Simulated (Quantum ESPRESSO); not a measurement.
# SiC (Moissanite 3C): potentials for phonons

Wanted: the same phonon run on SiC (Moissanite 3C) at several levels.

Calculated with Quantum ESPRESSO 7.5; DFT LDA, scalar-relativistic, plane waves, PseudoDojo norm-conserving pseudopotentials.

**Measured values to reproduce.**

For SiC, 3C polytype (zincblende) (single crystals from silicon oxide and carbon black reaction at 2800 K, annealed in air), “On melting of silicon carbide under pressure” (2012, arxiv:1210.3244) quotes earlier work: lattice constant a (a of cubic 3C-SiC starting crystals) 4.357 Å [Starting-material characterisation; no method, uncertainty or temperature given].

For SiC, 3C (beta, cubic zinc blende) (literature average; scatter up to 0.2), “Infrared properties of SiC particles” (1999, arxiv:astro-ph/9903031) quotes earlier work: ε∞ (high-frequency dielectric constant) 6.49 [average of published experimental values; polytype label garbled in the row, 3C inferred …].

“The effects of helium, strontium, and silver triple ions implanted into SiC” (2023, pmc:10585298) reports for SiC, zincblende 3C (polycrystalline, some 6H present), by Raman spectroscopy, 532 nm (un-implanted polycrystalline wafer, mainly 3C with some 6H): Raman mode (TO, upper component of the split transverse peak) about 794.3 cm⁻¹ [polycrystalline mixed 3C/6H wafer; TO peak is split, unlike ideal 3C].

For SiC, 3C (zinc blende) (high-purity CVD 3C-SiC wafer, 292 K), “Optical properties of silicon carbide for astrophysical applications I. New laboratory infrared reflectance spectra and optical constants” (2008, arxiv:0803.1210) gives, by FTIR reflectance, classical dispersion analysis: infrared mode (TO at Gamma) about 797.5 cm⁻¹ [TO position from reflectance band and dispersion fit; imperfect surface polish].

**1. Starting point**

It takes space group F-43m (No. 216, cubic). The conventional cell has a = 4.358 Å, b = 4.358 Å, c = 4.358 Å, α = 90.00°, β = 90.00°, γ = 90.00°. Si has 4 C at 1.89 Å nearest. Nearest to C lie 4 Si at 1.89 Å. Farther neighbours are not listed.

**2. A first look**

A cheap run with smearing and empty bands tells whether the crystal has a gap, which decides between fixed occupations and smearing later on.

Contents of probe.in:

```
 &control
    calculation='scf',
    prefix='x',
    outdir='./tmp',
    pseudo_dir='./pseudo',
    tprnfor=.true.,
    tstress=.true.,
    verbosity='high',
 /
 &system
    ibrav=0,
    nat=2,
    ntyp=2,
    ecutwfc=82.0,
    occupations='smearing',
    smearing='gaussian',
    degauss=0.01,
 /
 &electrons
    conv_thr=1.0d-07,
    mixing_beta=0.7,
    electron_maxstep=100,
 /
ATOMIC_SPECIES
 Si     28.0850  Si.upf
 C      12.0110  C.upf
CELL_PARAMETERS angstrom
    -2.179000000    0.000000000    2.179000000
     0.000000000    2.179000000    2.179000000
    -2.179000000    2.179000000    0.000000000
ATOMIC_POSITIONS crystal
 Si     0.000000000   0.000000000   0.000000000
 C      0.250000000   0.250000000   0.250000000
K_POINTS automatic
 8 8 8 0 0 0
```

On the command line:

```
> OMP_NUM_THREADS=1 mpirun -n 4 pw.x -nk 4 -in probe.in > probe.out
```

What it wrote:

```text
[banners, grids, parts of the stress and lines that vanish by symmetry left out]
Program PWSCF v.7.5
     Message from routine setup:
     using ibrav=0 with symmetry is DISCOURAGED, use correct ibrav instead
[...]
kinetic-energy cutoff     =      82.0000  Ry
     charge density cutoff     =     328.0000  Ry
     scf convergence threshold =      1.0E-07
[...]
Exchange-correlation= SLA  PW   NOGX NOGC
                           (   1   4   0   0   0   0   0)
[...]
24 Sym. Ops. (no inversion) found
[...]
(     0          1          0      )
                  (     0          0          1      )
[...]
(  0.0000000  1.0000000  0.0000000 )
                  ( -0.0000000 -0.0000000  1.0000000 )
[...]
(     1          0         -1      )
                  (     0          0         -1      )
[...]
(  0.0000000  1.0000000  0.0000000 )
[...]
(    -1          0          1      )
                  (    -1          0          0      )
[...]
( -0.0000000 -0.0000000  1.0000000 )
                  (  0.0000000 -1.0000000 -0.0000000 )
[...]
number of k points=    29  Gaussian smearing, width (Ry)=  0.0100
[...]
End of self-consistent calculation
[...]
the Fermi energy is     9.9920 ev
!    total energy              =     -20.63318244 Ry
[...]
convergence has been achieved in   8 iterations
[...]
atom    1 type  1   force =     0.00000000    0.00000000    0.00000000
     atom    2 type  2   force =     0.00000000    0.00000000   -0.00000000
[...]
Total force =     0.000000     Total SCF correction =     0.000000
[...]
total   stress  (Ry/bohr**3)                   (kbar)     P=      -49.53
[...]
XML data file, charge density, pseudopotentials, collected wavefunctions

   JOB DONE.
```

Elapsed: 3 s, on 4 MPI ranks of Arm Neoverse V1, shared host; 12 s of CPU time.

This step gave:

```yaml
volume_per_atom: 10.35 Å³
pressure: -4.953 GPa
gap_on_the_k_mesh: 1.328 eV
```

A gap of 1.3 eV opens on this mesh, so the crystal is taken as an insulator; the start stands at -5.0 GPa.

**3. Relaxation**

Frequencies change by per cents with a per cent of volume, so the structure is first brought to rest at this level of theory.

Contents of relax.in:

```
 &control
    calculation='vc-relax',
    prefix='x',
    outdir='./tmp',
    pseudo_dir='./pseudo',
    tprnfor=.true.,
    tstress=.true.,
    forc_conv_thr=2.0d-05,
    etot_conv_thr=1.0d-07,
    nstep=40,
 /
 &system
    ibrav=0,
    nat=2,
    ntyp=2,
    ecutwfc=82.0,
    occupations='fixed',
    nbnd=6,
 /
 &electrons
    conv_thr=1.0d-11,
    mixing_beta=0.7,
    electron_maxstep=100,
 /
 &ions
 /
 &cell
    press_conv_thr=0.2,
 /
ATOMIC_SPECIES
 Si     28.0850  Si.upf
 C      12.0110  C.upf
CELL_PARAMETERS angstrom
    -2.179000000    0.000000000    2.179000000
     0.000000000    2.179000000    2.179000000
    -2.179000000    2.179000000    0.000000000
ATOMIC_POSITIONS crystal
 Si     0.000000000   0.000000000   0.000000000
 C      0.250000000   0.250000000   0.250000000
K_POINTS automatic
 12 12 12 0 0 0
```

On the command line:

```
> OMP_NUM_THREADS=1 mpirun -n 4 pw.x -nk 4 -in relax.in > relax.out
```

What it wrote:

```text
[banners, grids, parts of the stress and lines that vanish by symmetry left out]
[banner, memory and clock lines left out]
Program PWSCF v.7.5

[...]
kinetic-energy cutoff     =      82.0000  Ry
     charge density cutoff     =     328.0000  Ry
     scf convergence threshold =      1.0E-11
[...]
energy convergence thresh.=      1.0E-07
     force convergence thresh. =      2.0E-05
     press convergence thresh. =      2.0E-01
     Exchange-correlation= SLA  PW   NOGX NOGC
                           (   1   4   0   0   0   0   0)
[...]
24 Sym. Ops. (no inversion) found
[...]
number of k points=    72
[...]
End of self-consistent calculation
[...]
highest occupied, lowest unoccupied level (ev):     9.2522   10.5812
!    total energy              =     -20.63327135 Ry
[...]
convergence has been achieved in  17 iterations
[...]
atom    1 type  1   force =    -0.00000000   -0.00000000    0.00000000
     atom    2 type  2   force =    -0.00000000    0.00000000   -0.00000000
     Total force =     0.000000     Total SCF correction =     0.000000
[...]
total   stress  (Ry/bohr**3)                   (kbar)     P=      -49.65
[...]
number of bfgs steps    =   0
[...]
CELL_PARAMETERS (angstrom)
[...]
ATOMIC_POSITIONS (crystal)
Si               0.0000000000        0.0000000000       -0.0000000000
C                0.2500000000        0.2500000000        0.2500000000
[...]
New effective cutoffs (rho, wfc):  333.32   83.39
[...]
End of self-consistent calculation
[...]
highest occupied, lowest unoccupied level (ev):     9.5730   10.8813
!    total energy              =     -20.63379970 Ry
[...]
convergence has been achieved in  10 iterations
[...]
atom    1 type  1   force =     0.00000000   -0.00000000    0.00000000
     atom    2 type  2   force =     0.00000000    0.00000000   -0.00000000
     Total force =     0.000000     Total SCF correction =     0.000000
[...]
total   stress  (Ry/bohr**3)                   (kbar)     P=        6.45
[...]
number of bfgs steps    =   1
[...]
CELL_PARAMETERS (angstrom)
[...]
ATOMIC_POSITIONS (crystal)
Si               0.0000000000        0.0000000000       -0.0000000000
C                0.2500000000        0.2500000000        0.2500000000
[...]
New effective cutoffs (rho, wfc):  332.67   83.23
[...]
End of self-consistent calculation
[...]
highest occupied, lowest unoccupied level (ev):     9.5362   10.8469
!    total energy              =     -20.63380804 Ry
[...]
convergence has been achieved in  12 iterations
[...]
atom    1 type  1   force =     0.00000000    0.00000000   -0.00000000
     atom    2 type  2   force =     0.00000000    0.00000000    0.00000000
     Total force =     0.000000     Total SCF correction =     0.000000
[...]
total   stress  (Ry/bohr**3)                   (kbar)     P=       -0.21
[...]
number of bfgs steps    =   2
[...]
small trust_radius: resetting bfgs history
[...]
CELL_PARAMETERS (angstrom)
[...]
ATOMIC_POSITIONS (crystal)
Si              -0.0000000000        0.0000000000        0.0000000000
C                0.2500000000        0.2500000000        0.2500000000
[...]
New effective cutoffs (rho, wfc):  332.70   83.24
[...]
End of self-consistent calculation
[...]
highest occupied, lowest unoccupied level (ev):     9.5375   10.8482
!    total energy              =     -20.63380805 Ry
[...]
convergence has been achieved in   7 iterations
[...]
atom    1 type  1   force =     0.00000000    0.00000000    0.00000000
     atom    2 type  2   force =    -0.00000000   -0.00000000   -0.00000000
     Total force =     0.000000     Total SCF correction =     0.000000
[...]
total   stress  (Ry/bohr**3)                   (kbar)     P=        0.03
[...]
bfgs converged in   4 scf cycles and   3 bfgs steps
[...]
End of BFGS Geometry Optimization
     Final enthalpy           =     -20.6338080513 Ry
     File ./tmp/x.bfgs deleted, as requested
[...]
CELL_PARAMETERS (angstrom)
[...]
ATOMIC_POSITIONS (crystal)
Si              -0.0000000000        0.0000000000        0.0000000000
C                0.2500000000        0.2500000000        0.2500000000
[...]
Final scf calculation at the relaxed structure.
[...]
kinetic-energy cutoff     =      82.0000  Ry
     charge density cutoff     =     328.0000  Ry
     scf convergence threshold =      1.0E-13
[...]
press convergence thresh. =      2.0E-01
     Exchange-correlation= SLA  PW   NOGX NOGC
                           (   1   4   0   0   0   0   0)
[...]
24 Sym. Ops. (no inversion) found
[...]
number of k points=    72
[...]
c_bands:  1 eigenvalues not converged
     c_bands:  1 eigenvalues not converged
     c_bands:  1 eigenvalues not converged
     c_bands:  1 eigenvalues not converged
[...]
c_bands:  1 eigenvalues not converged
     c_bands:  1 eigenvalues not converged
[...]
End of self-consistent calculation
[...]
highest occupied, lowest unoccupied level (ev):     9.5377   10.8482
!    total energy              =     -20.63379392 Ry
[...]
convergence has been achieved in  15 iterations
[...]
atom    1 type  1   force =    -0.00000000    0.00000000    0.00000000
     atom    2 type  2   force =     0.00000000    0.00000000   -0.00000000
     Total force =     0.000000     Total SCF correction =     0.000000
[...]
total   stress  (Ry/bohr**3)                   (kbar)     P=       -0.16
[...]
XML data file, charge density, pseudopotentials, collected wavefunctions
```

The job ended after 27 s (4 MPI ranks).

Relaxation path:

| step | energy less that of the first step (eV) | largest force (eV/Å) | pressure (GPa) | volume (Å³) |
| --- | --- | --- | --- | --- |
| 1 | 0.0000 | 0.0000 | -4.96 | 20.69 |
| 2 | -0.0072 | 0.0000 | 0.65 | 20.17 |
| 3 | -0.0073 | 0.0000 | -0.02 | 20.23 |
| 4 | -0.0073 | 0.0000 | 0.00 | 20.23 |
| 5 | -0.0071 | 0.0000 | -0.02 | 20.23 |

```
conventional cell, symmetrised  before  after  change
                         a (Å)   4.358  4.325  -0.8 %
                         b (Å)   4.358  4.325  -0.8 %
                         c (Å)   4.358  4.325  -0.8 %
              volume (Å³/atom)   10.35  10.11  -2.2 %
```

The relaxed structure:

```cif
data_structure
_symmetry_space_group_name_H-M 'P 1'
_symmetry_Int_Tables_number 1
_cell_length_a 3.0584
_cell_length_b 3.0584
_cell_length_c 3.0584
_cell_angle_alpha 60.000
_cell_angle_beta 60.000
_cell_angle_gamma 60.000
_cell_volume 20.23
loop_
_atom_site_label
_atom_site_type_symbol
_atom_site_fract_x
_atom_site_fract_y
_atom_site_fract_z
_atom_site_occupancy
Si1 Si 0.00000 0.00000 0.00000 1
C2 C 0.25000 0.25000 0.25000 1
```

The last row of the table of steps is pw.x's closing run on a basis chosen anew for the final cell, so its energy can jump.

This step gave:

```
volume per atom   : 10.11 Å³
pressure          : -0.016 GPa
gap on the k-mesh : 1.311 eV
```

The volume changes by -2.2 % from the cell with which this run began.

**4. Self-consistent run for the response**

The response is built on this ground state, so it is converged far tighter than an energy would need. With a gap, occupations are fixed, which also allows the response to an electric field.

Contents of scf.in:

```
 &control
    calculation='scf',
    prefix='x',
    outdir='./tmp',
    pseudo_dir='./pseudo',
    tprnfor=.true.,
    tstress=.true.,
 /
 &system
    ibrav=0,
    nat=2,
    ntyp=2,
    ecutwfc=82.0,
    occupations='fixed',
    nbnd=6,
 /
 &electrons
    conv_thr=1.0d-12,
    mixing_beta=0.7,
    electron_maxstep=100,
 /
ATOMIC_SPECIES
 Si     28.0850  Si.upf
 C      12.0110  C.upf
CELL_PARAMETERS angstrom
    -2.162620712    0.000000000    2.162620712
     0.000000000    2.162620712    2.162620712
    -2.162620712    2.162620712    0.000000000
ATOMIC_POSITIONS crystal
 Si     0.000000000   0.000000000   0.000000000
 C      0.250000000   0.250000000   0.250000000
K_POINTS automatic
 12 12 12 0 0 0
```

On the command line:

```
> OMP_NUM_THREADS=1 mpirun -n 4 pw.x -nk 4 -in scf.in > scf.out
```

What it wrote:

```text
[banners, grids, parts of the stress and lines that vanish by symmetry left out]
[banner, memory and clock lines left out]
Program PWSCF v.7.5

[...]
kinetic-energy cutoff     =      82.0000  Ry
     charge density cutoff     =     328.0000  Ry
     scf convergence threshold =      1.0E-12
[...]
Exchange-correlation= SLA  PW   NOGX NOGC
                           (   1   4   0   0   0   0   0)
[...]
24 Sym. Ops. (no inversion) found
[...]
number of k points=    72
[...]
c_bands:  1 eigenvalues not converged
[...]
End of self-consistent calculation
[...]
highest occupied, lowest unoccupied level (ev):     9.5377   10.8482
!    total energy              =     -20.63379392 Ry
[...]
convergence has been achieved in  13 iterations
[...]
atom    1 type  1   force =    -0.00000000    0.00000000   -0.00000000
     atom    2 type  2   force =     0.00000000    0.00000000    0.00000000
     Total force =     0.000000     Total SCF correction =     0.000000
[...]
total   stress  (Ry/bohr**3)                   (kbar)     P=       -0.16
[...]
XML data file, charge density, pseudopotentials, collected wavefunctions
```

It took 6.8 s on 4 MPI ranks; 27 s of CPU time.

The cell stands at -0.016 GPa, close enough for phonons.

(Part 1 of 3 ends here.)

[Host names and launcher messages were left out of these logs when they were recorded.]

[Logs are printed without paths, hosts, clocks, repeated set-up lines and the standing remarks that a program may print on its own settings, such as how far it seeks lower states.]

[Hosts, paths, dates, database ids (printed as entryN), source tags and the programs' standing remarks are cut or masked in the printed files.]
